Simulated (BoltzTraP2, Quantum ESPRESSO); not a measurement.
# ZnO (zincite): deformation potentials from strained cells

Aim: how do the band edges of ZnO (zincite) move and split under small strains?

Main program and level: Quantum ESPRESSO 7.5; DFT PBE, scalar-relativistic, plane waves, PseudoDojo norm-conserving pseudopotentials.

Experimental background.

For ZnO, wurtzite (bulk crystal), “Effect of Strain and Surface Proximity on the Acceptor Grouping in ZnO” (2023, pmc:10652265) quotes earlier work: band gap (experimental band gap quoted from earlier work) about 3.38 eV [literature gap quoted in the computational methods as the target for the +U parameters …].

Report form: the programs' logs are mostly left out.

## (1) Starting point

Symmetry: P6_3mc, No. 186, hexagonal system. The conventional cell has a = 3.249 Å, b = 3.249 Å, c = 5.206 Å, α = 90.00°, β = 90.00°, γ = 120.00°. Nearest to Zn lie 4 O at 1.97 to 1.98 Å. O has 4 Zn at 1.97 to 1.98 Å nearest. Farther neighbours and most contacts between anions are not listed.

## (2) Ground state

The self-consistent density of the unstrained cell, on which its band runs build.

Contents of scf.in:

```
&control
   calculation = 'scf'
   prefix = 'x'
   outdir = './tmp'
   pseudo_dir = './pseudo'
   tprnfor = .true.
   tstress = .true.
/
&system
   ibrav = 0
   nat = 4
   ntyp = 2
   ecutwfc = 84.0
   occupations = 'fixed'
   nbnd = 28
/
&electrons
   conv_thr = 1.0d-12
   mixing_beta = 0.7
   electron_maxstep = 100
/
ATOMIC_SPECIES
 Zn     65.3800  Zn.upf
 O      15.9990  O.upf
CELL_PARAMETERS angstrom
     3.249308000    0.000000000    0.000000000
    -1.624654000    2.813983000    0.000000000
     0.000000000    0.000000000    5.205709000
ATOMIC_POSITIONS crystal
 Zn     0.333333000   0.666667000   0.500000000
 Zn     0.666667000   0.333333000   0.000000000
 O      0.666667000   0.333333000   0.379010000
 O      0.333333000   0.666667000   0.879010000
K_POINTS automatic
 9 9 6 0 0 0
```

Launch:

```sh
> OMP_NUM_THREADS=1 mpirun -n 8 pw.x -nk 8 -in scf.in > scf.out
```

Wall time 30 s (8 MPI ranks of Arm Neoverse N1, shared host); peak memory 0.09 GiB; 4 min of CPU time.

This step gave:

- free energy: -12278.0176 eV
- energy per atom: -3069.5044 eV
- volume per atom: 11.90 Å³
- pressure: 4.950 GPa
- gap on the ground-state mesh: 0.8716 eV

At this level the gap is 0.87 eV on the k-mesh of the self-consistent run, which can miss the band edges.

## (3) Curvature at the band edges

Central differences along 13 directions give the curvature at each extremum. Two step lengths are used, which the caption names.

Contents of bands.in:

```
&control
  verbosity = 'high'
   calculation = 'bands'
   prefix = 'x'
   outdir = './tmp'
   pseudo_dir = './pseudo'
/
&system
  nbnd = 36
   ibrav = 0
   nat = 4
   ntyp = 2
   ecutwfc = 84.0
   occupations = 'fixed'
/
&electrons
  diago_full_acc = .true.
  diago_thr_init = 1.0d-9
   conv_thr = 1.0d-12
   mixing_beta = 0.7
   electron_maxstep = 100
/
ATOMIC_SPECIES
 Zn     65.3800  Zn.upf
 O      15.9990  O.upf
CELL_PARAMETERS angstrom
     3.249308000    0.000000000    0.000000000
    -1.624654000    2.813983000    0.000000000
     0.000000000    0.000000000    5.205709000
ATOMIC_POSITIONS crystal
 Zn     0.333333000   0.666667000   0.500000000
 Zn     0.666667000   0.333333000   0.000000000
 O      0.666667000   0.333333000   0.379010000
 O      0.333333000   0.666667000   0.879010000
K_POINTS crystal
 106
   0.000000000  0.000000000  0.000000000 1
   0.004137147 -0.002068574  0.000000000 1
   0.000000000  0.003582874  0.000000000 1
   0.000000000  0.000000000  0.006628115 1
   0.002925405  0.001070772  0.000000000 1
   0.002925405 -0.003996177  0.000000000 1
   0.002925405 -0.001462703  0.004686785 1
   0.002925405 -0.001462703 -0.004686785 1
      [... 98 more points cut here ...]
```

Launch:

```sh
> OMP_NUM_THREADS=1 mpirun -n 8 pw.x -nk 8 -in bands.in > bands.out
```

It took 30 s on 8 MPI ranks; peak memory 0.09 GiB; 3.9 min of CPU time.

Numbers from this step:

| Property | Result |
| --- | --- |
| gap | 0.8717 eV |
| least direct gap at the extrema | 0.8717 eV |

Principal masses from central differences at 0.008 and 0.03 1/Å; none where several bands meet, where no mass tensor could be fitted or where the gap at the point is too small for a parabola; 0.04 and 0.08 1/Å away from Γ, where the plane-wave count jumps with k. Band extrema:

```
      band  point  k1  k2  k3  valleys in the zone  degeneracy  E - E_VBM (eV)  direct gap there (eV)  m1 (m_e)  m2 (m_e)  m3 (m_e)  DOS mass of one valley (m_e)  conductivity mass (m_e)  non-parabolicity (1/eV)
conduction      Γ   0   0   0                    1           1          0.8717                 0.8717     0.153     0.153     0.154                         0.153                    0.153                        -
   valence      Γ   0   0   0                    1           2               0                 0.8717         -         -         -                             -                        -                        -
```

The refined gap is 0.872 eV, within a few meV of the value on the ground-state mesh.

## (4) Ground state of the strained cell: uniform, +1 %

Uniform scaling of the cell gives the volume potentials and the stiffness against it.

The cell differs from the one that the last finished run ended in (a 3.249 → 3.282 Å, b 3.249 → 3.282 Å, c 5.206 → 5.258 Å).

Contents of relax.in:

```
&control
   calculation = 'relax'
   prefix = 'x'
   outdir = './tmp'
   pseudo_dir = './pseudo'
   tprnfor = .true.
   tstress = .true.
   forc_conv_thr = 2.0d-05
   etot_conv_thr = 1.0d-07
   nstep = 40
/
&system
   ibrav = 0
   nat = 4
   ntyp = 2
   ecutwfc = 84.0
   occupations = 'fixed'
   nbnd = 28
/
&electrons
   conv_thr = 1.0d-10
   mixing_beta = 0.7
   electron_maxstep = 100
/
&ions
/
ATOMIC_SPECIES
 Zn     65.3800  Zn.upf
 O      15.9990  O.upf
CELL_PARAMETERS angstrom
     3.281801080    0.000000000    0.000000000
    -1.640900540    2.842122830    0.000000000
     0.000000000    0.000000000    5.257766090
ATOMIC_POSITIONS crystal
 Zn     0.333333000   0.666667000   0.500000000
 Zn     0.666667000   0.333333000   0.000000000
 O      0.666667000   0.333333000   0.379010000
 O      0.333333000   0.666667000   0.879010000
K_POINTS automatic
 9 9 4 0 0 0
```

Launch:

```sh
> OMP_NUM_THREADS=1 mpirun -n 8 pw.x -nk 8 -in relax.in > relax.out
```

Elapsed: 86 s, on 8 MPI ranks; peak memory 0.3 GiB.

The steps of the relaxation:

```
step  energy less that of the first step (eV)  largest force (eV/Å)
   1                                   0.0000                0.0638
   2                                  -0.0003                0.0480
   3                                  -0.0005                0.0309
   4                                  -0.0007                0.0059
   5                                  -0.0007                0.0001
   6                                  -0.0007                0.0001
```

Final coordinates:

```cif
data_structure
_symmetry_space_group_name_H-M 'P 1'
_symmetry_Int_Tables_number 1
_cell_length_a 3.2818
_cell_length_b 3.2818
_cell_length_c 5.2578
_cell_angle_alpha 90.000
_cell_angle_beta 90.000
_cell_angle_gamma 120.000
_cell_volume 49.04
loop_
_atom_site_label
_atom_site_type_symbol
_atom_site_fract_x
_atom_site_fract_y
_atom_site_fract_z
_atom_site_occupancy
Zn1 Zn 0.33333 0.66667 0.49897 1
Zn2 Zn 0.66667 0.33333 0.99897 1
O3 O 0.66667 0.33333 0.38004 1
O4 O 0.33333 0.66667 0.88004 1
```

A gap read on the k-mesh alone can miss the band edges.

## (5) Strained cell: uniform, +1 %

The levels at the band extrema in this cell.

Contents of bands.in:

```
&control
  verbosity = 'high'
   calculation = 'bands'
   prefix = 'x'
   outdir = './tmp'
   pseudo_dir = './pseudo'
/
&system
  nbnd = 34
   ibrav = 0
   nat = 4
   ntyp = 2
   ecutwfc = 84.0
   occupations = 'fixed'
/
&electrons
  diago_full_acc = .true.
  diago_thr_init = 1.0d-9
   conv_thr = 1.0d-10
   mixing_beta = 0.7
   electron_maxstep = 100
/
ATOMIC_SPECIES
 Zn     65.3800  Zn.upf
 O      15.9990  O.upf
CELL_PARAMETERS angstrom
     3.281801080    0.000000000    0.000000000
    -1.640900540    2.842122830    0.000000000
     0.000000000    0.000000000    5.257766090
ATOMIC_POSITIONS crystal
 Zn     0.333333000   0.666667000   0.498965610
 Zn     0.666667000   0.333333000  -0.001034390
 O      0.666667000   0.333333000   0.380044390
 O      0.333333000   0.666667000   0.880044390
K_POINTS crystal
 2
   0.000000000  0.000000000  0.000000000 1
   0.000000000  0.000000000  0.000000000 1
```

Launch:

```sh
> OMP_NUM_THREADS=1 mpirun -n 8 pw.x -nk 8 -in bands.in > bands.out
```

The job ended after 2.7 s (8 MPI ranks; peak memory 0.3 GiB).

From the highest filled level of the list; bands 1 to 26 are filled. Levels at the listed points:

```
k1  k2  k3  band 24 (eV)  band 25 (eV)  band 26 (eV)  band 27 (eV)  band 28 (eV)  band 29 (eV)
 0   0   0       -0.0708             0             0        0.8229         5.164         8.188
 0   0   0       -0.0708             0             0        0.8229         5.164         8.188
```

## (6) Ground state of the strained cell: uniform, -1 %

The opposite sign, so that central differences cancel the even orders.

The cell differs from the one that the last finished run ended in (a 3.282 → 3.217 Å, b 3.282 → 3.217 Å, c 5.258 → 5.154 Å).

relax.in, as its differences from that of step 4:

```diff
@@ -30,5 +30,5 @@
 CELL_PARAMETERS angstrom
-     3.281801080    0.000000000    0.000000000
-    -1.640900540    2.842122830    0.000000000
-     0.000000000    0.000000000    5.257766090
+     3.216814920    0.000000000    0.000000000
+    -1.608407460    2.785843170    0.000000000
+     0.000000000    0.000000000    5.153651910
 ATOMIC_POSITIONS crystal
```

Launch:

```sh
> OMP_NUM_THREADS=1 mpirun -n 8 pw.x -nk 8 -in relax.in > relax.out
```

Run time: 67 s. Hardware: 8 MPI ranks; peak memory 0.3 GiB.

Step by step:

```
step  energy less that of the first step (eV)  largest force (eV/Å)
   1                                   0.0000                0.0839
   2                                  -0.0005                0.0574
   3                                  -0.0008                0.0289
   4                                  -0.0009                0.0007
   5                                  -0.0009                0.0005
```

Final coordinates:

```xyz
4
Lattice="3.2168 0.0000 0.0000 -1.6084 2.7858 0.0000 0.0000 0.0000 5.1537" Properties=species:S:1:pos:R:3 pbc="T T T"
Zn    0.0000    1.8572    2.5713
Zn    1.6084    0.9286   -0.0056
O     1.6084    0.9286    1.9589
O     0.0000    1.8572    4.5357
```

The relaxation ends 0.2 meV an atom lower, with a largest force of 5.1e-4 eV/Å.

## (7) Strained cell: uniform, -1 %

Contents of bands.in:

```
&control
  verbosity = 'high'
   calculation = 'bands'
   prefix = 'x'
   outdir = './tmp'
   pseudo_dir = './pseudo'
/
&system
  nbnd = 34
   ibrav = 0
   nat = 4
   ntyp = 2
   ecutwfc = 84.0
   occupations = 'fixed'
/
&electrons
  diago_full_acc = .true.
  diago_thr_init = 1.0d-9
   conv_thr = 1.0d-10
   mixing_beta = 0.7
   electron_maxstep = 100
/
ATOMIC_SPECIES
 Zn     65.3800  Zn.upf
 O      15.9990  O.upf
CELL_PARAMETERS angstrom
     3.216814920    0.000000000    0.000000000
    -1.608407460    2.785843170    0.000000000
     0.000000000    0.000000000    5.153651910
ATOMIC_POSITIONS crystal
 Zn     0.333333000   0.666667000   0.498919335
 Zn     0.666667000   0.333333000  -0.001080665
 O      0.666667000   0.333333000   0.380090665
 O      0.333333000   0.666667000   0.880090665
K_POINTS crystal
 2
   0.000000000  0.000000000  0.000000000 1
   0.000000000  0.000000000  0.000000000 1
```

Launch:

```sh
> OMP_NUM_THREADS=1 mpirun -n 8 pw.x -nk 8 -in bands.in > bands.out
```

Run time: 2.5 s. Hardware: 8 MPI ranks; peak memory 0.3 GiB.

From the highest filled level of the list; bands 1 to 26 are filled. Levels at the listed points:

```
k1  k2  k3  band 24 (eV)  band 25 (eV)  band 26 (eV)  band 27 (eV)  band 28 (eV)  band 29 (eV)
 0   0   0       -0.0941             0             0        0.9191         5.396         8.391
 0   0   0       -0.0941             0             0        0.9191         5.396         8.391
```

## (8) Ground state of the strained cell: along x, +1 %

A stretch along x gives the potentials and stresses for that axis.

The cell differs from the one that the last finished run ended in (a 3.217 → 3.282 Å, b 3.217 → 3.257 Å, c 5.154 → 5.206 Å, γ 120.0 → 120.2°).

relax.in, as its differences from that of step 6:

```diff
@@ -30,5 +30,5 @@
 CELL_PARAMETERS angstrom
-     3.216814920    0.000000000    0.000000000
-    -1.608407460    2.785843170    0.000000000
-     0.000000000    0.000000000    5.153651910
+     3.281801080    0.000000000    0.000000000
+    -1.640900540    2.813983000    0.000000000
+     0.000000000    0.000000000    5.205709000
 ATOMIC_POSITIONS crystal
```

Launch:

```sh
> OMP_NUM_THREADS=1 mpirun -n 8 pw.x -nk 8 -in relax.in > relax.out
```

Elapsed: 5.5 min, on 8 MPI ranks; peak memory 0.3 GiB.

Relaxation path:

```
step  energy less that of the first step (eV)  largest force (eV/Å)
   1                                   0.0000                0.1363
   2                                  -0.0013                0.0984
   3                                  -0.0022                0.0575
   4                                  -0.0027                0.0067
   5                                  -0.0027                0.0054
   6                                  -0.0027                0.0037
   7                                  -0.0027                0.0022
   8                                  -0.0027                0.0027
   9                                  -0.0027                0.0029
  10                                  -0.0027                0.0029
  11                                  -0.0027                0.0025
  12                                  -0.0027                0.0013
  13                                  -0.0027                0.0006
  14                                  -0.0027                0.0004
```

The atoms that moved most (Å):

```
atom     dx      dy      dz  length
  O4  0.000  -0.007   0.009   0.011
  O3  0.000   0.007   0.009   0.011
 Zn2  0.000   0.003  -0.009   0.009
 Zn1  0.000  -0.003  -0.009   0.009
```

The relaxation ends 0.7 meV an atom lower, with a largest force of 3.7e-4 eV/Å.

## (9) Strained cell: along x, +1 %

Contents of bands.in:

```
&control
  verbosity = 'high'
   calculation = 'bands'
   prefix = 'x'
   outdir = './tmp'
   pseudo_dir = './pseudo'
/
&system
  nbnd = 34
   ibrav = 0
   nat = 4
   ntyp = 2
   ecutwfc = 84.0
   occupations = 'fixed'
/
&electrons
  diago_full_acc = .true.
  diago_thr_init = 1.0d-9
   conv_thr = 1.0d-10
   mixing_beta = 0.7
   electron_maxstep = 100
/
ATOMIC_SPECIES
 Zn     65.3800  Zn.upf
 O      15.9990  O.upf
CELL_PARAMETERS angstrom
     3.281801080    0.000000000    0.000000000
    -1.640900540    2.813983000    0.000000000
     0.000000000    0.000000000    5.205709000
ATOMIC_POSITIONS crystal
 Zn     0.332827604   0.665656207   0.498291622
 Zn     0.667172396   0.334343793  -0.001708378
 O      0.667835963   0.335670927   0.380718378
 O      0.332164037   0.664329073   0.880718378
K_POINTS crystal
 2
   0.000000000  0.000000000  0.000000000 1
   0.000000000  0.000000000  0.000000000 1
```

Launch:

```sh
> OMP_NUM_THREADS=1 mpirun -n 8 pw.x -nk 8 -in bands.in > bands.out
```

Elapsed: 2.6 s, on 8 MPI ranks; peak memory 0.3 GiB.

From the highest filled level of the list; bands 1 to 26 are filled. Levels at the listed points:

```
k1  k2  k3  band 24 (eV)  band 25 (eV)  band 26 (eV)  band 27 (eV)  band 28 (eV)  band 29 (eV)
 0   0   0       -0.0876       -0.0247             0        0.8489          5.21         8.287
 0   0   0       -0.0876       -0.0247             0        0.8489          5.21         8.287
```

## (10) Ground state of the strained cell: along x, -1 %

The same strain reversed: the difference of the two runs gives the linear term.

The cell differs from the one that the last finished run ended in (a 3.282 → 3.217 Å, b 3.257 → 3.241 Å, γ 120.2 → 119.8°).

relax.in, as its differences from that of step 8:

```diff
@@ -30,4 +30,4 @@
 CELL_PARAMETERS angstrom
-     3.281801080    0.000000000    0.000000000
-    -1.640900540    2.813983000    0.000000000
+     3.216814920    0.000000000    0.000000000
+    -1.608407460    2.813983000    0.000000000
      0.000000000    0.000000000    5.205709000
```

Launch:

```sh
> OMP_NUM_THREADS=1 mpirun -n 8 pw.x -nk 8 -in relax.in > relax.out
```

Elapsed: 4.9 min, on 8 MPI ranks; peak memory 0.3 GiB.

The steps of the relaxation:

```
step  energy less that of the first step (eV)  largest force (eV/Å)
   1                                   0.0000                0.0878
   2                                  -0.0005                0.0604
   3                                  -0.0008                0.0299
   4                                  -0.0009                0.0043
   5                                  -0.0009                0.0034
   6                                  -0.0009                0.0026
   7                                  -0.0009                0.0017
   8                                  -0.0009                0.0024
   9                                  -0.0009                0.0028
  10                                  -0.0009                0.0029
  11                                  -0.0009                0.0024
  12                                  -0.0009                0.0011
  13                                  -0.0009                0.0004
```

The relaxation ends 0.2 meV an atom lower, with a largest force of 3.7e-4 eV/Å.

## (11) Strained cell: along x, -1 %

bands.in, as its differences from that of step 9:

```diff
@@ -26,10 +26,10 @@
 CELL_PARAMETERS angstrom
-     3.281801080    0.000000000    0.000000000
-    -1.640900540    2.813983000    0.000000000
+     3.216814920    0.000000000    0.000000000
+    -1.608407460    2.813983000    0.000000000
      0.000000000    0.000000000    5.205709000
 ATOMIC_POSITIONS crystal
- Zn     0.332827604   0.665656207   0.498291622
- Zn     0.667172396   0.334343793  -0.001708378
- O      0.667835963   0.335670927   0.380718378
- O      0.332164037   0.664329073   0.880718378
+ Zn     0.333867184   0.667735367   0.499598826
+ Zn     0.666132816   0.332264633  -0.000401174
+ O      0.665483348   0.330965695   0.379411174
+ O      0.334516652   0.669034305   0.879411174
 K_POINTS crystal
```

Launch:

```sh
> OMP_NUM_THREADS=1 mpirun -n 8 pw.x -nk 8 -in bands.in > bands.out
```

It took 2.5 s on 8 MPI ranks; peak memory 0.3 GiB.

From the highest filled level of the list; bands 1 to 26 are filled. Levels at the listed points:

```
k1  k2  k3  band 24 (eV)  band 25 (eV)  band 26 (eV)  band 27 (eV)  band 28 (eV)  band 29 (eV)
 0   0   0       -0.1003       -0.0251             0        0.8682         5.324         8.268
 0   0   0       -0.1003       -0.0251             0        0.8682         5.324         8.268
```

## (12) Ground state of the strained cell: along z, +1 %

A stretch along z gives the potentials and stresses for that axis.

The cell differs from the one that the last finished run ended in (a 3.217 → 3.249 Å, b 3.241 → 3.249 Å, c 5.206 → 5.258 Å, γ 119.8 → 120.0°).

relax.in, as its differences from that of step 10:

```diff
@@ -30,5 +30,5 @@
 CELL_PARAMETERS angstrom
-     3.216814920    0.000000000    0.000000000
-    -1.608407460    2.813983000    0.000000000
-     0.000000000    0.000000000    5.205709000
+     3.249308000    0.000000000    0.000000000
+    -1.624654000    2.813983000    0.000000000
+     0.000000000    0.000000000    5.257766090
 ATOMIC_POSITIONS crystal
```

Launch:

```sh
> OMP_NUM_THREADS=1 mpirun -n 8 pw.x -nk 8 -in relax.in > relax.out
```

Elapsed: 61 s, on 8 MPI ranks; peak memory 0.3 GiB; 8.1 min of CPU time.

(Continued in part 2 of 2.)

[Launcher and loader lines and one remark on files are left out of these logs.]

[Logs are printed without paths, hosts, clocks, repeated set-up lines and the standing remarks that a program may print on its own settings, such as how far it seeks lower states.]

[Hosts, paths, dates, database ids (printed as entryN), source tags and the programs' standing remarks are cut or masked in the printed files.]
